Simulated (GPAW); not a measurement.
## K2S: optical spectrum from first principles

Aim: the dielectric function of K2S, and the optical constants that follow from it.

Main program and level: GPAW 26.7.0; DFT, PBE, plane-wave PAW (GPAW data sets), scalar-relativistic, RPA, optical limit.

## Step 1: The structure

Symmetry: Fm-3m, No. 225, cubic system. The conventional cell has a = 7.391 Å, b = 7.391 Å, c = 7.391 Å, α = 90.00°, β = 90.00°, γ = 90.00°. Nearest to K lie 4 S at 3.20 Å. Nearest to S lie 8 K at 3.20 Å. Farther neighbours and most contacts between anions are not listed.

As a file:

```xyz
3
Lattice="0.0000 3.6955 3.6955 3.6955 0.0000 3.6955 3.6955 3.6955 0.0000" Properties=species:S:1:pos:R:3 pbc="T T T"
K     5.5433    5.5433    5.5433
K     1.8478    1.8478    1.8478
S     0.0000    0.0000    0.0000
```

## Step 2: Bands for the response

The response needs many more empty bands than the density does.

This step: DFT, PBE, plane-wave PAW (GPAW data sets), scalar-relativistic, bands at fixed density (GPAW 26.7.0).

nscf.py reads:

```python
from ase.dft.bandgap import bandgap
from gpaw import GPAW, FermiDirac

calc = GPAW('gs.gpw').fixed_density(kpts={'size': (7, 7, 7), 'gamma': True}, nbands=64, convergence={'bands': 58},
                                    occupations=FermiDirac(0.001), txt='nscf.txt')
print('gap (eV)', bandgap(calc, output=None)[0])
print('direct gap (eV)', bandgap(calc, direct=True, output=None)[0])
print('top band over the Fermi level (eV)', min(calc.get_eigenvalues(kpt=k)[57] for k in range(len(calc.get_ibz_k_points()))) - calc.get_fermi_level())
calc.write('full.gpw', mode='all')
```

Started as:

```
OMP_NUM_THREADS=1 python nscf.py
```

df.py reads:

```python
from gpaw.response.df import DielectricFunction

df = DielectricFunction('full.gpw', frequencies={'type': 'nonlinear', 'domega0': 0.03, 'omega2': 8},
                        ecut=50,
                        eta=0.15,
                        nbands=58,
                        txt='df.txt')
for direction in ['x', 'z']:
    df.get_dielectric_function(xc='RPA', direction=direction, filename=f'df_{direction}.csv')
```

Before running: what should come out for the electronic dielectric constant ε∞, mean over x, y and z (RPA); and main peak of Im epsilon, first axis?

At this level (PBE, RPA) K2S has ε∞ = 2.83 and n = 1.69 at 1550 nm, and Im ε peaks at 5.6 eV. On the mesh the gap is 2.40 eV and the least direct gap 2.60 eV, so on this mesh the band edges lie at different points. Local fields change the static value along x from 3.50 to 2.83 (-19 %).

| Item | Value |
| --- | --- |
| electronic dielectric constant ε∞, mean over x, y and z (by symmetry where fewer were run) (RPA) | 2.83 |
| main peak of Im epsilon, first axis | 5.60 eV |
| centre of weight of the strongest loss peak in the window, first axis | 10.2 eV |

Distinct maxima of Im ε, read by a parabola through the highest points, lie at 4.29 eV (2.4), 5.60 eV (2.8), 8.64 eV (2.6) and 8.96 eV (2.6). Excitons and phonon-assisted transitions are missing; PBE gaps are as a rule too small, which pulls the onset down and ε∞ up. The sum runs over mesh points, so small or evenly spaced maxima can still be ripples of the mesh.

Wall times in the study that this comes from, which may hold more runs than are used here (GPAW, PBE, K2S, 3 atoms, cutoff 500 eV), all on 1 thread of Arm Neoverse V1, shared host:

| run | k-mesh | local-field cutoff | wall time |
| --- | --- | --- | --- |
| SCF | 5×5×5 | – | 8.8 s |
| states at fixed density | 7×7×7 | – | 85 s |
| dielectric function | 7×7×7 | 50 eV | 15 s |

Each time is that of one step. Some steps read the files of earlier runs, which need not all be listed here.

[Machine, clock and banner lines and Python warnings are left out of the logs.]

[Logs are printed without paths, hosts, clocks, repeated set-up lines and the standing remarks that a program may print on its own settings, such as how far it seeks lower states.]

[Hosts, paths, dates, database ids (printed as entryN), source tags and the programs' standing remarks are cut or masked in the printed files.]
